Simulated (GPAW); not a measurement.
# Magnetic state of EuNi2Ge2 from several starts

Aim: find out whether EuNi2Ge2 carries moments, and which collinear order costs least.

Method: PBE with U = 6 eV on Eu f; plane waves with GPAW's PAW setups, scalar-relativistic, in GPAW 26.7.0.

## Step 1: Starting point

The structure is tetragonal, space group I4/mmm (No. 139). The conventional cell has a = 4.106 Å, b = 4.106 Å, c = 10.049 Å, α = 90.00°, β = 90.00°, γ = 90.00°. Nearest to Eu lie 8 Ge at 3.21 Å and 8 Ni at 3.24 Å. Ni has 4 Ge at 2.35 Å and 4 Ni at 2.90 Å and 4 Eu at 3.24 Å nearest. Nearest to Ge lie 4 Ni at 2.35 Å and 1 Ge at 2.72 Å and 4 Eu at 3.21 Å. Farther neighbours are not listed.

The cell comes from a database of computed structures and need not be the stable phase.

## Step 2: Start 1: ferro +++

Parallel moments need no larger cell; this start tests for a ferromagnetic state only. A Hubbard term is added for the open shell, at a value in common use.

order1.py

```python
import json
import numpy as np
from ase import Atoms
from ase.parallel import paropen, parprint
from gpaw import GPAW

atoms = Atoms(['Eu', 'Ni', 'Ni', 'Ge', 'Ge'],
    cell=[[-2.05314955, 2.05314955, 5.02463013],
         [2.05314955, -2.05314955, 5.02463013],
         [2.05314955, 2.05314955, -5.02463013]],
    scaled_positions=[[0.0, 0.0, 0.0],
         [0.25, 0.75, 0.5],
         [0.75, 0.25, 0.5],
         [0.63527249, 0.63527249, 0.0],
         [0.36472751, 0.36472751, 0.0]],
    pbc=True,
    magmoms=[7.0, 1.0, 1.0, 0.0, 0.0])
atoms.calc = GPAW(mode={'name': 'pw', 'ecut': 700},
    xc='PBE',
    kpts={'size': (10, 10, 10), 'gamma': True},
    occupations={'name': 'fermi-dirac', 'width': 0.05},
    convergence={'density': 1e-05, 'energy': 1e-05},
    maxiter=200,
    setups={'Eu': ':f,6.0'},
    symmetry={'tolerance': 1e-4},
    txt='order1.txt')
e = atoms.get_potential_energy(force_consistent=True)
res = {'free_energy': e, 'energy_sigma0': atoms.get_potential_energy(), 'fermi_energy': atoms.calc.get_fermi_level()}
res['moments'] = atoms.get_magnetic_moments().tolist()
res['total'] = atoms.get_magnetic_moment()
parprint('site moments (muB):', np.round(res['moments'], 3))
parprint(f"total moment: {res['total']:.3f} muB")
parprint(f'free energy: {e:.6f} eV')
atoms.calc.write('order1.gpw')
with paropen('results.json', 'w') as f:
    json.dump(res, f)
```

The run is started by

```console
$ OMP_NUM_THREADS=1 mpirun -n 4 gpaw python order1.py > order1.log
```

Log:

```text
site moments (muB): [ 6.74e+00  2.20e-02  2.20e-02 -5.00e-03 -5.00e-03]
total moment: 7.135 muB
free energy: -36.066445 eV

--- order1.txt ---
Input parameters:
  mode=PW(ecut=700),
  convergence={'density': 1e-05, 'energy': 1e-05},
  kpts=MonkhorstPack(size=(10, 10, 10), gamma=True),
  maxiter=200,
  occupations=Occupations(name='fermi-dirac', width=0.05),
  setups={'Eu': ':f,6.0'},
  symmetry=Symmetry(tolerance=0.0001),
  xc=XC(name='PBE')

Diagonalizing LCAO Hamiltonian
Converting LCAO to pw mode

       Ge

       GeNi
            Ni

       Eu

Atoms  # Å, Bohr magnetons
|   | symbol |         x |         y |        z |    initial magnetic moments |
|---|--------|-----------|-----------|----------|-----------------------------|
| 0 |     Eu |  0.000000 |  0.000000 | 0.000000 | ( 0.0000,  0.0000,  7.0000) |
| 1 |     Ni |  2.053150 |  0.000000 | 2.512315 | ( 0.0000,  0.0000,  1.0000) |
| 2 |     Ni |  0.000000 |  2.053150 | 2.512315 | ( 0.0000,  0.0000,  1.0000) |
| 3 |     Ge |  0.000000 | -0.000000 | 6.384019 | ( 0.0000,  0.0000,  0.0000) |
| 4 |     Ge | -0.000000 |  0.000000 | 3.665242 | ( 0.0000,  0.0000,  0.0000) |

Unit cell  # Å
| periodic |         x |         y |         z |  lengths |     angles |
|----------|-----------|-----------|-----------|----------|------------|
|      yes | -2.053150 |  2.053150 |  5.024630 | 5.803254 | 138.561045 |
|      yes |  2.053150 | -2.053150 |  5.024630 | 5.803254 | 138.561045 |
|      yes |  2.053150 |  2.053150 | -5.024630 | 5.803254 |  60.044810 |

Number of symmetries: 16

BZ-sampling:
  Number of BZ points: 1000
  Number of IBZ points: 102

  Monkhorst-Pack size: [10, 10, 10]
  Monkhorst-Pack shift: [0.05, 0.05, 0.05]

K-points  # in reciprocal-cell coordinates
|     |                                coordinates |     weight |
|-----|--------------------------------------------|------------|
|   0 | (  0.00000000,   0.00000000,   0.00000000) | 0.00100000 |
|   1 | (  0.10000000,  -0.10000000,   0.00000000) | 0.00400000 |
|   2 | (  0.10000000,  -0.10000000,   0.10000000) | 0.00400000 |
|   3 | (  0.10000000,   0.00000000,   0.00000000) | 0.00800000 |
|   4 | (  0.10000000,   0.10000000,  -0.10000000) | 0.00200000 |
|   5 | (  0.20000000,  -0.20000000,   0.00000000) | 0.00400000 |
|   6 | (  0.20000000,  -0.20000000,   0.10000000) | 0.00800000 |
|   7 | (  0.20000000,  -0.20000000,   0.20000000) | 0.00400000 |
|   8 | (  0.20000000,  -0.10000000,   0.00000000) | 0.01600000 |
|   9 | (  0.20000000,  -0.10000000,   0.10000000) | 0.00800000 |
| ... |                                            |            |
| 101 | (  0.50000000,   0.50000000,   0.50000000) | 0.00100000 |

Plane wave coefficients: 3586
Cutoff: 700.0 eV

Spin-components: 2 (collinear spins)
Bands:           44
Projectors:      30
Spin-degeneracy: 1
Datatype:        complex128

Parallelization:
  kpt:    4
  domain: 1
  band:   1

Density:
  Valence electrons: 57.0
  Components: 2
  Grid points: [36 36 36]
  Charge: 0.0  # |e|

Potential:
  Grid points: [36 36 36]

species:
  Eu:
    name:    Europium
    Z:       63.0
    valence: 17
    core:    46
    charge:  0.0  # [|e|]
    Hubbard: {U: 6.0,  # eV
              l: 3,
              scale: True}
    compensation charges:
      type: gauss
      rc: 0.35  # [Å]
      lmax: 2
    cutoffs:
      filter: 1.17  # [Å]
      core: 1.91  # [Å]
    projectors
    | kind |    occ | energy [eV] | rcut [Å] |
    |------|--------|-------------|----------|
    |   5s |  2.000 |     -44.666 |    1.164 |
    |   6s |  2.000 |      -3.623 |    1.164 |
    |   5p |  6.000 |     -23.775 |    1.164 |
    |   6p |  0.000 |      -1.197 |    1.164 |
    |   5d |  0.000 |      -1.557 |    1.164 |
    |   4f |  7.000 |      -2.712 |    1.164 |
    |    d |        |      25.654 |    1.164 |
    |    f |        |      24.500 |    1.164 |

    Using partial waves for Eu as LCAO basis

  Ni:
    name:    Nickel
    Z:       28.0
    valence: 16
    core:    12
    charge:  0.0  # [|e|]
    compensation charges:
      type: gauss
      rc: 0.36  # [Å]
      lmax: 2
    cutoffs:
      filter: 2.14  # [Å]
      core: 1.98  # [Å]
    projectors
    | kind |    occ | energy [eV] | rcut [Å] |
    |------|--------|-------------|----------|
    |   4s |  2.000 |      -5.642 |    1.164 |
    |   3p |  6.000 |     -71.394 |    1.207 |
    |   4p |  0.000 |      -1.226 |    1.207 |
    |   3d |  8.000 |      -8.875 |    1.138 |
    |    s |        |      21.570 |    1.164 |
    |    d |        |      18.337 |    1.138 |

    Using partial waves for Ni as LCAO basis

  Ge:
    name:    Germanium
    Z:       32.0
    valence: 4
    core:    28
    charge:  0.0  # [|e|]
    compensation charges:
      type: gauss
      rc: 0.32  # [Å]
      lmax: 2
    cutoffs:
      filter: 1.77  # [Å]
      core: 3.42  # [Å]
    projectors
    | kind |    occ | energy [eV] | rcut [Å] |
    |------|--------|-------------|----------|
    |   4s |  2.000 |     -11.726 |    1.005 |
    |   4p |  2.000 |      -3.896 |    1.005 |
    |    s |        |      15.485 |    1.005 |
    |    p |        |      23.315 |    1.005 |
    |    d |        |       0.000 |    1.005 |

    Using partial waves for Ge as LCAO basis

Reference energy: -492012.084211  # eV

eigensolver:
  PPCG
  Converge bands: occupied
  niter=2

density mixing:
  MSR1-Mixer
  Pratt-step length: 0.05
  Maximum mixing coefficient: 0.75
  Old densities: 10
  SVD Regularization: 0.005
  Good broyden scale: 1.0
  Trust region scale: 1.0
  Backstep threshold: 4.0
  History deletion threshold: 6.0
  Fourier metric: weight=20.0, sigma=0.015

occupation numbers:
  Fermi-Dirac:
    width: 0.0500  # eV

poisson solver:
  ecut: 5600.0  # eV

xc functional:
  name: PBE with 2 nearest neighbor stencil

convergence criteria:
- Maximum integral of absolute [dens]ity change: 1e-05 electrons / valence electron
- Maximum [total energy] change in last 3 cyles: 1e-05 eV / valence electron
- Maximum integral of absolute [eigenst]ate change: 4e-08 eV^2 / valence electron
maximum number of iterations: 200

SCF iterations
|iter     |      energy | eigst |  dens |  magmom |
|---------|-------------|-------|-------|---------|
|iter:   1|       0s |  -38.243520 | +0.50 |       |  +9.0123|
|iter:   2|      23s |  -36.195806 | -0.93 | -0.84 |  +8.8470|
|iter:   3|      47s |  -35.938651 | -1.95 | -1.14 |  +8.7745|
|iter:   4|      70s |  -35.858766 | -1.98 | -1.24 |  +8.5988|
|iter:   5|      93s |  -35.904745 | -2.24 | -1.39 |  +8.3359|
|iter:   6|     116s |  -35.985396 | -2.23 | -1.54 |  +8.0367|
|iter:   7|     139s |  -36.040482 | -2.55 | -1.74 |  +7.6629|
|iter:   8|     163s |  -36.046681 | -2.82 | -1.97 |  +7.3632|
|iter:   9|     190s |  -36.053624 | -3.39 | -2.29 |  +7.1770|
|iter:  10|     215s |  -36.053604 | -4.03 | -2.57 |  +7.1190|
|iter:  11|     244s |  -36.053128c| -4.63 | -2.86 |  +7.1253|
|iter:  12|     271s |  -36.052822 | -4.10 | -3.11 |  +7.1448|
|iter:  13|     298s |  -36.052830c| -5.59 | -3.41 |  +7.1342|
|iter:  14|     325s |  -36.052830c| -7.00 | -4.14 |  +7.1338|
|iter:  15|     349s |  -36.052830c| -7.77c| -4.60 |  +7.1341|
|iter:  16|     371s |  -36.052830c| -7.79c| -4.90 |  +7.1345|
|iter:  17|     390s |  -36.052830c| -8.45c| -5.47c|  +7.1345|

Converged in 17 steps
Energy contributions relative to reference atoms: (reference = -492012.084211)

Energy contributions:
  Kinetic:          80.429849
  Coulomb:         -65.854379
  Zero:             -0.224582
  External:          0.000000
  Xc:              -50.390102
  Entropy:          -0.027231
  Spinorbit:         0.000000
  ----------------------------
  Free energy:     -36.066445
  Extrapolated:    -36.052830

dipole moment: (-24.665483, -24.665483, 5.078143)  # |e|*Ang

Total magnetic moment: (0.000000, 0.000000, 7.134528)

Local magnetic moments
|        x |        y |         z |
|----------|----------|-----------|
| 0.000000 | 0.000000 |  6.740385 |  # Eu   0
| 0.000000 | 0.000000 |  0.021826 |  # Ni   1
| 0.000000 | 0.000000 |  0.021826 |  # Ni   2
| 0.000000 | 0.000000 | -0.004928 |  # Ge   3
| 0.000000 | 0.000000 | -0.004928 |  # Ge   4

Fermi level: 8.869
Eigenvalues  # (at kpt = [0.000, 0.000, 0.000])
| band index |      eig [eV] | occ [0-1] |      eig [eV] | occ [0-1] |
|------------|---------------|-----------|---------------|-----------|
|          0 |       -54.731 |     1.000 |       -54.701 |     1.000 |
|        ... |               |           |               |           |
|         21 |         7.610 |     1.000 |         7.655 |     1.000 |
|         22 |         7.777 |     1.000 |         7.881 |     1.000 |
|         23 |         7.777 |     1.000 |         7.881 |     1.000 |
|         24 |         7.811 |     1.000 |         8.058 |     1.000 |
|         25 |         7.811 |     1.000 |         9.754 |     0.000 |
|         26 |         7.920 |     1.000 |        11.188 |     0.000 |
|         27 |         7.922 |     1.000 |        11.188 |     0.000 |
|         28 |         7.932 |     1.000 |        12.345 |     0.000 |
|         29 |         7.932 |     1.000 |        13.461 |     0.000 |
|         30 |         8.014 |     1.000 |        13.758 |     0.000 |
|         31 |         8.040 |     1.000 |        14.064 |     0.000 |
|         32 |         9.203 |     0.001 |        15.534 |     0.000 |
|         33 |        11.286 |     0.000 |        16.432 |     0.000 |
|         34 |        11.286 |     0.000 |        16.432 |     0.000 |
|         35 |        12.557 |     0.000 |        17.493 |     0.000 |
|        ... |               |           |               |           |
|         43 |        19.547 |     0.000 |        20.087 |     0.000 |

No gap
No difference between direct/indirect transitions
```

The job ended after 7.3 min (4 MPI ranks of Intel Xeon Platinum 8259CL at 2.50GHz (Skylake/Cascade Lake), shared host; peak memory 1.9 GiB).

Spin moment in the augmentation sphere by atom:

| atom | spin moment in the augmentation sphere (μB) |
| --- | --- |
| Eu1 | 6.74 |
| Ni2 | 0.02 |
| Ni3 | 0.02 |
| Ge4 | 0.00 |
| Ge5 | 0.00 |

Numbers from this step:

```yaml
magnetization: 7.135 μB
final_state: ferromagnetic
```

The moments seeded on 2 Ni atoms fell under 0.15 μB.

After 17 cycles the largest moment stands at 6.74 μB.

(Part 1 of 2 ends here.)

[Logs and program files are shortened in this print: banners, set-up blocks, solver, clock and traceback lines can be left out without a mark of their own.]

[Logs are printed without paths, hosts, clocks, repeated set-up lines and the standing remarks that a program may print on its own settings, such as how far it seeks lower states.]

[Hosts, paths, dates, database ids (printed as entryN), source tags and the programs' standing remarks are cut or masked in the printed files.]

[Where a cell is said to come from a database of computed structures, the database is the Materials Project.]
